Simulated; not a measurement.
# SnO2 (P4_2/mnm): H_i (bond centre, by O), q = 0, part 2 of 2

One charge state (0) of a hydrogen interstitial in SnO2 (P4_2/mnm), run in a cell of 72 host atoms with 1 H put in.

Plane-wave PAW DFT, PBEsol; relaxation and single points of a defect supercell.

So far: Set-up; Relaxation, PBEsol.

### 3. Single point

Level of this step: plane-wave PAW DFT, PBEsol; single point of a neutral defect supercell on the structure relaxed with PBEsol; PAW set soft_1.

The relaxed structure is kept and the sampling changed to a 2×2×2 shifted mesh. This run also reports how far each state near the gap is spread, and the spin density at the nuclei.

The sampling is now a 2×2×2 shifted mesh.

q0_M1.point/input.yaml

```yaml
crystal:
  checkpoint: "../q0_M1.relax.run"
  host: checkpoint
basis:
  ecutwfc: 420
  xc_grid: 2
hamiltonian:
  xc: pbesol
  pseudopotentials: { kind: paw, paw: { folder: soft_1 }, xc_functional: pbe }
kpoints:
  mp_grid: { grid: [2, 2, 2], shift: [0.5, 0.5, 0.5] }
magnetization:
  spin_polarized: true
  initial_magnetization: 1
  spin_locking: { lock_magnetization: hard }
scf:
  occupations: { method: fermi_dirac, width: 0.01 }
  max_iter: 80
output:
  forces: true
  eigenvalues: true
  charged_corrections:
    epsilon: [4.6, 4.6, 4.91]
    static_epsilon: [13.48, 13.48, 10.41]
    defect_position: [0.447964, 0.54474, 0.583333]
  eigenstates: { localisation: true }
  populations: true
  efg: {}
checkpoint:
  read: "../q0_M1.relax.run"
  write: "../q0_M1.point.run"
  compress: false
  write_wavefunctions: false
  write_every: 100000
```

Run with:

```bash
dft run input.yaml --threads 4 --pin off --max-ram 15073MiB --backend cpu --events-out ev --progress --plain --runs-dir out
```

Numbers of over 12 decimals in the logs are rounded to 6 here.

The program printed:

```text
[...]
crystal.checkpoint: the structure is that of <dir>, a `relax` run, at its step 16: its result, under pbesol at a charge of 0 e; 73 atoms read, 0 with a starting moment; crystal.structure_sha256 for this input is
Sn: output.efg is read without spin–orbit coupling, which moves field gradients at and beside such atoms by some per cent and up to a factor of two; PAW files take it under magnetization.noncollinear and magnetization.spin_orbit
[...]
Crystal: 73 atoms, lattice volume = 876.309 Å³
Basis set: ecut = 420 eV, 17113 PW (Γ), exchange–correlation on 128×128×144 points (8 copies of the dense FFT grid, shifted against one another)
Bands: 386, of which v1, the nominal top of the filled ones, is band 313 counted from 1 (312 counted from 0)
Symmetry: 1 space group operations
[...]
k-points: 4 of 8 (time reversal used)
[...]
Stability of the state it starts from, as read at its close in the collinear treatment: not read negative (Ritz values of 1 − χ₀K, real part plus size of imaginary part, from 1.1 to 1.4, by its mixing steps under no symmetry); [...]
Starting moments: Σ|m| = 1 μB on 73 of 73 sites; this step starts from the density that it was given
[...]
iter 1 solved again at ethr=3.50e-7 eV; its pass at ethr=3.10e-3 eV (dr2=2.19e-3 eV) is discarded
[...]
SCF iter   8: F=-169734.301800 eV  HF=-169734.301800 eV  |F-HF|=1.40e-9  |Δ(HF+E_count)|=   2.50e-9  Δρ=2.93e-7 (↑2.75e-7 ↓2.93e-7)  dr2=1.96e-9  dr2_m=7.96e-11  M=1.000 μB ∫|m|=1.026 μB  ethr=1.00e-12  ⟨swp⟩=2.2  Hψ=5622  notcnv=0
SCF 1 converged in 8 iterations: F = -169734.301800 eV  dr2 = 1.96e-9
[...]
SCF converged after 8 iterations
[...]
Magnetization: 1.0000 μB (313.0000 up, 312.0000 down)
Absolute magnetization: 1.0100 μB (∫|ρ↑−ρ↓|, with the PAW one-centre terms)
[...]
Per-site moments (μB) at R_I (Å): [(0.007184, 0.851898), (0.00663165, 0.851353), (0.00902828, 0.852270), [... 70 left out ...]
Free energy (F): -169734.301800 eV
[...]
Internal energy: -169734.301800 eV  (E = F + TS)
E sigma→0 (E₀):  -169734.301800 eV
Fermi energy:    11.190822 (↑ 11.907641, ↓ 10.095867) eV
[...]
--- Forces (eV/Å), atoms counted from 1 ---
  atom   1  Sn     0.00147907     0.00001997    -0.00148752
  atom   2  Sn    -0.00036014     0.00081928    -0.00040647
  [... 15 atoms left out ...]
  atom  18  O     -0.00878238    -0.00929426    -0.01503202
  [... 6 atoms left out ...]
  atom  25  Sn     0.00035346     0.00365534     0.00156186
  [... 2 atoms left out ...]
  atom  28  O     -0.02078445    -0.00460089    -0.00415490
  [... 5 atoms left out ...]
  atom  34  O     -0.00858234     0.00795423     0.00345384
  [... 1 atom left out ...]
  atom  36  O     -0.00820265    -0.00512922    -0.01237279
  [... 10 atoms left out ...]
  atom  47  O      0.01166075    -0.00888441    -0.00091095
  [... 14 atoms left out ...]
  atom  62  Sn    -0.00038496    -0.00114106    -0.00193997
  [... 5 atoms left out ...]
  atom  68  Sn    -0.00049010     0.00033348     0.00341736
  atom  69  O      0.01114808     0.00673559     0.01718769
  [... 3 atoms left out ...]
  atom  73  H      0.00513678     0.00185806     0.00237454
  max |Σ_I F_I| component: 1.06e-5 eV/Å
--- PAW observables at the nuclei: V_zz in 10²¹ V/m², potentials from the cell's mean, atoms counted from 1 ---
  [... 34 lines on atoms farther from the defect left out ...]
  atom  18  O  V_zz =   -10.600485   η = 0.2123   by run symmetry: allowed
            electrostatic potential = -626.381556 V   contact ρ = 2147.794106 e/Å³   contact ρ_s (e/Å³): all electrons +0.458826, valence +0.460703
  [... 12 lines on atoms farther from the defect left out ...]
  atom  25  Sn V_zz =    -6.875751   η = 0.1181   by run symmetry: allowed
[...]
atom  28  O  V_zz =    +6.840891   η = 0.3116   by run symmetry: allowed
[...]
atom  34  O  V_zz =   -10.917666   η = 0.1357   by run symmetry: allowed
[...]
atom  36  O  V_zz =   -10.598509   η = 0.1171   by run symmetry: allowed
[...]
atom  47  O  V_zz =   -11.226280   η = 0.0161   by run symmetry: allowed
[...]
atom  62  Sn V_zz =    +9.333358   η = 0.1090   by run symmetry: allowed
[...]
atom  68  Sn V_zz =    +9.335499   η = 0.1055   by run symmetry: allowed
[...]
atom  69  O  V_zz =   -10.826903   η = 0.2592   by run symmetry: allowed
[...]
atom  73  H  V_zz =    +2.878699   η = 0.0963   by run symmetry: allowed
[...]
--- Band table (eV; the first three rows and the last of 8) ---
[...]
[... further k-points left out ...]
--- Löwdin populations: 73 sites ---
  site symbol       q [e]    m [muB]
     0     Sn     12.3024     0.0219
     1     Sn     12.2959     0.0204
  [... 15 atoms left out ...]
    17      O      6.8035     0.0101
  [... 6 atoms left out ...]
    24     Sn     12.3044     0.0236
  [... 2 atoms left out ...]
    27      O      6.6625     0.0085
  [... 5 atoms left out ...]
    33      O      6.7934     0.0100
  [... 1 atom left out ...]
    35      O      6.7939     0.0097
  [... 10 atoms left out ...]
    46      O      6.7888     0.0110
  [... 14 atoms left out ...]
    61     Sn     12.3074     0.0267
  [... 5 atoms left out ...]
    67     Sn     12.3074     0.0267
    68      O      6.7957     0.0099
  [... 3 atoms left out ...]
    72      H      0.6266     0.0015
  spilling = 0.004869 (of n_electrons = 625.000000)
```

The job ended after 3.7 min (4 threads of Arm Neoverse V2, shared host; peak memory 6.3 GiB; 14 min of CPU time).

Reading the cycles: dr2 is the Hartree energy of the density residual (eV), the measure of convergence; HF is the Harris–Foulkes estimate of the energy, which meets the free energy F at convergence.

Under PBEsol at a 2×2×2 shifted mesh the largest force component on this structure is 0.02 eV/Å.

States next to the filling edge at the first k-point, on the run's own zero (eigenstates.tsv). The participation number counts the atoms that a state is spread over, of 73; bands count from 0.

```
spin  band  energy (eV)  occupation  participation  largest share on  share
down   306        8.559        1.00           34.6               O70   0.06
down   307        8.575        1.00           34.3               O10   0.07
down   308        8.640        1.00           33.4               O60   0.06
down   309        8.674        1.00           35.5               O58   0.05
down   310        8.695        1.00           35.9               O24   0.06
down   311        8.986        1.00           44.1               O60   0.03
down   312       11.207        0.00           70.9              Sn62   0.02
down   313       12.658        0.00           56.4              Sn68   0.04
down   314       12.719        0.00           57.9              Sn26   0.03
down   315       12.894        0.00           69.5              Sn62   0.02
down   316       13.413        0.00           61.1               Sn7   0.03
  up   307        8.559        1.00           34.1               O10   0.07
  up   308        8.624        1.00           33.4               O60   0.07
  up   309        8.659        1.00           35.4               O58   0.05
  up   310        8.679        1.00           35.8               O24   0.06
  up   311        8.970        1.00           44.0               O60   0.03
  up   312       11.181        1.00           70.9              Sn62   0.02
  up   313       12.631        0.00           56.1              Sn68   0.04
  up   314       12.694        0.00           57.6              Sn26   0.03
  up   315       12.869        0.00           69.4              Sn62   0.02
  up   316       13.387        0.00           61.1               Sn7   0.03
  up   317       13.628        0.00           40.0              Sn62   0.06
```

Under PBEsol at the first k-point of a 2×2×2 shifted mesh, the highest filled state is spin up, spread over 71 of 73 atoms, and the lowest empty one, 0.03 eV above it, is spin down, spread over 71 of 73 atoms.

Valence electrons by atom (Löwdin), nearest atoms first, with the excess over far atoms of the same element, which can also hold differences between inequivalent host sites (the log counts sites from 0):

```
atom  distance from the centre (Å)  electrons  excess
 O28                          1.07      6.662  -0.134
Sn68                          1.15     12.307   0.008
 H73                          1.67      0.627       -
 O47                          2.11      6.789  -0.007
 O18                          2.27      6.803   0.007
 O69                          2.33      6.796   0.000
 O34                          2.49      6.793  -0.003
Sn62                          2.56     12.307   0.008
```

The atoms' spheres hold 0.61 of the 1 μB, none over 0.02 μB.

Contact couplings A = (2/3) μ0 ge μB gN μN ρs / (2S h), for each element's most abundant magnetic isotope:

```
atom  isotope  distance from the centre (Å)  contact spin density (e/Å³)  A (MHz)
Sn62    119Sn                          2.56                         5.72  -1421.6
Sn68    119Sn                          1.15                         5.72  -1419.9
Sn25    119Sn                          2.96                         5.02  -1247.7
 Sn7    119Sn                          3.53                         4.89  -1213.5
Sn19    119Sn                          4.83                         4.83  -1199.1
Sn31    119Sn                          3.63                         4.83  -1198.6
Sn61    119Sn                          3.59                         4.80  -1192.0
Sn32    119Sn                          4.34                         4.79  -1188.8
Sn26    119Sn                          4.89                         4.79  -1188.6
Sn67    119Sn                          4.25                         4.74  -1176.6
```

### 4. Outcome

| Quantity | Value |
| --- | --- |
| charge | 0 |
| total moment | 1.00 μB, locked in the input |
| energy gained in the first finished relaxation of this state as set up | 13.34 eV, from the start as set up |
| largest displacement from the places given at the start | 1.67 Å |
| neighbours of H73 | O 1.01, O 1.97, O 2.33, O 2.34, Sn 2.44, O 2.50, O 2.50 Å |
| highest filled state at the first k-point | spin up, spread over 71 of 73 atoms |
| lowest empty state at the first k-point | 0.03 eV above it, spin down, spread over 71 of 73 atoms |

In words: At charge 0 the cell relaxes by 13.34 eV from its start (a figure that depends in part on that start) in its first finished relaxation; after the last one (PBEsol) atoms stand up to 1.67 Å from the places given at the start; at the first k-point the highest filled state is spread over 71 of 73 atoms and the lowest empty one lies 0.03 eV above it. The energy fell by 13.335 eV from the randomly displaced start; against the sites as typed, H73 ends farthest off, by 1.67 Å, once the mean shift is taken out. H73 ends 1.67 Å from where it was put, so the defect's name tells the start alone. Under PBEsol the spin or a carrier reads as spread out; as far as it is, those hyperfine couplings shrink as the cell grows and aren't those of a centre alone. Limits: PBEsol makes the gap too small and tends to spread out bound carriers; spin–orbit coupling, which can matter with heavy atoms, is left out.

[Logs are printed without paths, hosts, clocks, repeated set-up lines and the standing remarks that a program may print on its own settings, such as how far it seeks lower states.]

[Hosts, paths, dates, database ids (printed as entryN), source tags and the programs' standing remarks are cut or masked in the printed files.]

[A defect's name tells the site on which it was built; relaxed atoms can leave that site.]

[For some hosts the program warned that the k-mesh of the response run may be too coarse for force constants and the static dielectric constant; such warnings are not shown here.]
